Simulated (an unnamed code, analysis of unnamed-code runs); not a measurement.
# Migration in NbInO4 (P2/c): V_O hop (2.8 Å), charge +2

Wanted: path and barrier of a jump of O in NbInO4 (P2/c) at charge +2. The case: V_O hop (2.8 Å), in a cell of 96 host atoms with 1 O taken out.

Main program and level: unnamed code; plane-wave PAW DFT, PBEsol; nudged elastic band between two relaxed defect structures at fixed charge in a uniform background.

Report form: the programs' logs are mostly left out.

### 1. The structure

The cell holds 95 atoms: 16 Nb, 16 In and 63 O. Cell: a = 9.698 Å, b = 11.594 Å, c = 10.287 Å, α = 90.0°, β = 91.0°, γ = 90.0°. It derives from NbInO4 (space group P2/c). Nearest the centre at fractional (0.500, 0.449, 0.625): O68 at 1.41 Å, Nb85 at 1.62 Å, O46 at 2.26 Å, O83 at 2.27 Å, Nb60 at 2.61 Å, Nb48 at 2.61 Å, In16 at 2.73 Å, O19 at 2.73 Å. The cell carries charge +2.

The cell's shortest repeat is 9.7 Å.

### 2. Relaxation of the start point, charge +2

The ends come first: from an unrelaxed start the top is counted from too high an energy, and the barrier comes out too low. Small random displacements break the symmetry of the ideal sites, so that the defect can distort if it gains by it. The charge of +2 is set by the electron count, and a uniform background keeps the cell neutral.

qp2_c96k1s.start/input.yaml reads:

```yaml
crystal:
  lattice:
    - [9.69780224, 0.0, -0.01192248]
    - [0.0, 11.59353933, 0.0]
    - [-0.16742999, 0.0, 10.28562058]
  atoms:
    - { symbol: Nb, position: [0.0, 0.41172403, 0.375] }
    - { symbol: Nb, position: [0.0, 0.08827597, 0.125] }
    - { symbol: In, position: [0.25, 0.15971678, 0.375] }
[... 3 atom lines left out ...]
    - { symbol: O, position: [0.37022589, 0.30967797, 0.29956497] }
    - { symbol: O, position: [0.12977411, 0.30967797, 0.45043503] }
[... 1 atom line left out ...]
    - { symbol: O, position: [0.39280482, 0.44899912, 0.03121477] }
[... 4 atom lines left out ...]
    - { symbol: In, position: [0.25, 0.15971678, 0.875] }
    - { symbol: In, position: [0.25, 0.34028322, 0.625] }
    - { symbol: O, position: [0.12977411, 0.19032203, 0.70043503] }
    - { symbol: O, position: [0.37022589, 0.19032203, 0.54956497] }
    - { symbol: O, position: [0.37022589, 0.30967797, 0.79956497] }
[... 1 atom line left out ...]
    - { symbol: O, position: [0.10719518, 0.44899912, 0.71878523] }
    - { symbol: O, position: [0.39280482, 0.05100088, 0.78121477] }
[... 3 atom lines left out ...]
    - { symbol: In, position: [0.25, 0.65971678, 0.375] }
[... 7 atom lines left out ...]
    - { symbol: O, position: [0.39280482, 0.55100088, 0.28121477] }
    - { symbol: O, position: [0.10719518, 0.55100088, 0.46878523] }
[... 1 atom line left out ...]
    - { symbol: Nb, position: [0.0, 0.58827597, 0.625] }
    - { symbol: In, position: [0.25, 0.65971678, 0.875] }
    - { symbol: In, position: [0.25, 0.84028322, 0.625] }
    - { symbol: O, position: [0.12977411, 0.69032203, 0.70043503] }
    - { symbol: O, position: [0.37022589, 0.69032203, 0.54956497] }
    - { symbol: O, position: [0.37022589, 0.80967797, 0.79956497] }
[... 3 atom lines left out ...]
    - { symbol: O, position: [0.39280482, 0.55100088, 0.78121477] }
[... 1 atom line left out ...]
    - { symbol: Nb, position: [0.5, 0.41172403, 0.375] }
[... 1 atom line left out ...]
    - { symbol: In, position: [0.75, 0.15971678, 0.375] }
[... 4 atom lines left out ...]
    - { symbol: O, position: [0.62977411, 0.30967797, 0.45043503] }
    - { symbol: O, position: [0.60719518, 0.44899912, 0.21878523] }
[... 2 atom lines left out ...]
    - { symbol: O, position: [0.60719518, 0.05100088, 0.46878523] }
    - { symbol: Nb, position: [0.5, 0.41172403, 0.875] }
    - { symbol: Nb, position: [0.5, 0.08827597, 0.625] }
    - { symbol: In, position: [0.75, 0.15971678, 0.875] }
    - { symbol: In, position: [0.75, 0.34028322, 0.625] }
    - { symbol: O, position: [0.62977411, 0.19032203, 0.70043503] }
    - { symbol: O, position: [0.87022589, 0.19032203, 0.54956497] }
    - { symbol: O, position: [0.87022589, 0.30967797, 0.79956497] }
    - { symbol: O, position: [0.62977411, 0.30967797, 0.95043503] }
    - { symbol: O, position: [0.60719518, 0.44899912, 0.71878523] }
    - { symbol: O, position: [0.89280482, 0.44899912, 0.53121477] }
[... 4 atom lines left out ...]
    - { symbol: In, position: [0.75, 0.65971678, 0.375] }
[... 4 atom lines left out ...]
    - { symbol: O, position: [0.62977411, 0.80967797, 0.45043503] }
[... 3 atom lines left out ...]
    - { symbol: O, position: [0.60719518, 0.55100088, 0.46878523] }
[... 1 atom line left out ...]
    - { symbol: Nb, position: [0.5, 0.58827597, 0.625] }
    - { symbol: In, position: [0.75, 0.65971678, 0.875] }
[... 1 atom line left out ...]
    - { symbol: O, position: [0.62977411, 0.69032203, 0.70043503] }
    - { symbol: O, position: [0.87022589, 0.69032203, 0.54956497] }
[... 4 atom lines left out ...]
    - { symbol: O, position: [0.89280482, 0.55100088, 0.78121477] }
    - { symbol: O, position: [0.60719518, 0.55100088, 0.96878523] }
total_charge: 2
basis:
  ecutwfc: 420
  xc_grid: 2
hamiltonian:
  xc: pbesol
kpoints:
  mp_grid: { grid: [1, 1, 1], shift: [0.25, 0.25, 0.25] }
scf:
  occupations: { method: fixed }
  max_iter: 120
output:
  forces: true
relax:
  f_tol: 0.02
  max_steps: 70
  random_displacement: { amplitude: 0.03, seed: 154 }
```

On the command line:

```sh
dft run input.yaml --threads 32 --pin off --max-ram 84787MiB --backend cuda --events-out ev --progress --plain --runs-dir out --max-vram 78GiB
```

It took 5.4 s on 1 × NVIDIA GB200 with 32 threads of Arm Neoverse V2, shared host; peak memory 1.4 GiB.

Relaxation path:

```csv
step,energy less that of the first step (eV),largest force component (eV/Å)
1,0.0000,3.7916
2,-2.3938,1.2064
3,-2.9289,0.7462
4,-2.9974,0.2175
5,-3.0165,0.1484
6,-3.0307,0.0431
7,-3.0326,0.0147
```

The atoms that moved most (Å, from the sites as typed, ahead of the random displacement, the mean shift of all atoms taken out):

```csv
atom,dx,dy,dz,length
Nb48,0.203,0.007,-0.268,0.336
O83,-0.283,-0.132,0.043,0.315
In16,-0.194,-0.181,0.119,0.290
O56,0.131,-0.029,-0.152,0.203
Nb85,0.060,0.126,0.134,0.193
In51,0.113,-0.109,-0.072,0.173
O17,-0.050,-0.092,0.110,0.152
O68,-0.098,0.002,-0.088,0.131
```

Neighbours of O68 at the end:

```csv
atom,distance (Å)
Nb60,2.009
Nb85,2.079
In63,2.143
O46,2.453
O83,2.660
O95,2.846
O88,2.912
O19,2.913
O67,2.930
```

This step gave:

```
free energy                                                                                       : -195744.2753 eV
r.m.s. move of the farther half of the atoms                                                      : 0.04348 Å
largest move from the ideal geometry of this structure, a common shift of the far atoms taken out : 0.3401 Å
```

The relaxation gained 3.033 eV and ended with a largest force component of 0.015 eV/Å.

### 3. Relaxation of the end point, charge +2

The end point is relaxed in the same cell and settings, so that the two energies compare. Atoms more than 3.2 Å from the middle of the hop start where the first relaxation left them, the nearer ones on or close to their ideal places, with small random displacements.

qp2_c96k1s.end/input.yaml reads:

```yaml
crystal:
  lattice:
    - [9.69780224, 0.0, -0.01192248]
    - [0.0, 11.59353933, 0.0]
    - [-0.16742999, 0.0, 10.28562058]
  atoms:
    - { symbol: Nb, position: [-0.00190249, 0.41232917, 0.37507547] }
    - { symbol: Nb, position: [0.00191976, 0.08711883, 0.1259716] }
[... 13 atom lines left out ...]
    - { symbol: In, position: [0.25, 0.34028322, 0.625] }
[... 2 atom lines left out ...]
    - { symbol: O, position: [0.37022589, 0.30967797, 0.79956497] }
[... 21 atom lines left out ...]
    - { symbol: O, position: [0.37022589, 0.69032203, 0.54956497] }
[... 4 atom lines left out ...]
    - { symbol: O, position: [0.39280482, 0.55100088, 0.78121477] }
[... 1 atom line left out ...]
    - { symbol: Nb, position: [0.5, 0.41172403, 0.375] }
[... 6 atom lines left out ...]
    - { symbol: O, position: [0.62977411, 0.30967797, 0.45043503] }
[... 4 atom lines left out ...]
    - { symbol: Nb, position: [0.5, 0.41172403, 0.875] }
[... 2 atom lines left out ...]
    - { symbol: In, position: [0.75, 0.34028322, 0.625] }
[... 4 atom lines left out ...]
    - { symbol: O, position: [0.391942, 0.448574, 0.531666] }
[... 14 atom lines left out ...]
    - { symbol: O, position: [0.60719518, 0.55100088, 0.46878523] }
[... 1 atom line left out ...]
    - { symbol: Nb, position: [0.5, 0.58827597, 0.625] }
[... 2 atom lines left out ...]
    - { symbol: O, position: [0.62977411, 0.69032203, 0.70043503] }
[... 6 atom lines left out ...]
    - { symbol: O, position: [0.60280289, 0.55376705, 0.96025423] }
total_charge: 2
basis:
  ecutwfc: 420
  xc_grid: 2
hamiltonian:
  xc: pbesol
kpoints:
  mp_grid: { grid: [1, 1, 1], shift: [0.25, 0.25, 0.25] }
scf:
  occupations: { method: fixed }
  max_iter: 120
output:
  forces: true
relax:
  f_tol: 0.02
  max_steps: 70
  random_displacement: { amplitude: 0.01, seed: 154 }
```

Elapsed: 5.6 s, on 1 × NVIDIA GB200 with 32 threads; peak memory 1.4 GiB; 21 s of CPU time.

Relaxation path:

```csv
step,energy less that of the first step (eV),largest force component (eV/Å)
1,0.0000,4.0855
2,-2.2985,1.0618
3,-2.8344,0.5851
4,-2.8776,0.7691
5,-2.9482,0.1314
6,-2.9542,0.0538
7,-2.9557,0.0123
```

The atoms that moved most (Å, from the sites as typed, ahead of the random displacement):

```csv
atom,dx,dy,dz,length
Nb60,-0.202,0.006,0.265,0.334
O46,0.284,-0.132,-0.045,0.316
In63,0.193,-0.181,-0.121,0.291
O56,-0.136,0.045,0.164,0.218
O10,-0.133,-0.040,0.163,0.215
Nb85,-0.061,0.128,-0.136,0.196
Nb73,0.043,0.003,0.187,0.192
In51,-0.104,0.126,0.064,0.175
```

Neighbours of O68 at the end:

```csv
atom,distance (Å)
Nb48,2.008
Nb85,2.081
In16,2.143
O83,2.454
O46,2.661
O34,2.844
O41,2.912
O55,2.914
O7,2.930
```

Read from the output:

* free energy: -195744.2781 eV
* r.m.s. move of the farther half of the atoms: 0.04343 Å
* largest move from the ideal geometry of this structure, a common shift of the far atoms taken out: 0.3386 Å

The relaxation gained 2.956 eV and ended with a largest force component of 0.012 eV/Å. The end lies 0.003 eV below the start.

[end of part 1 of 2]

[Logs are printed without paths, hosts, clocks, repeated set-up lines and the standing remarks that a program may print on its own settings, such as how far it seeks lower states.]

[Hosts, paths, dates, database ids (printed as entryN), source tags and the programs' standing remarks are cut or masked in the printed files.]
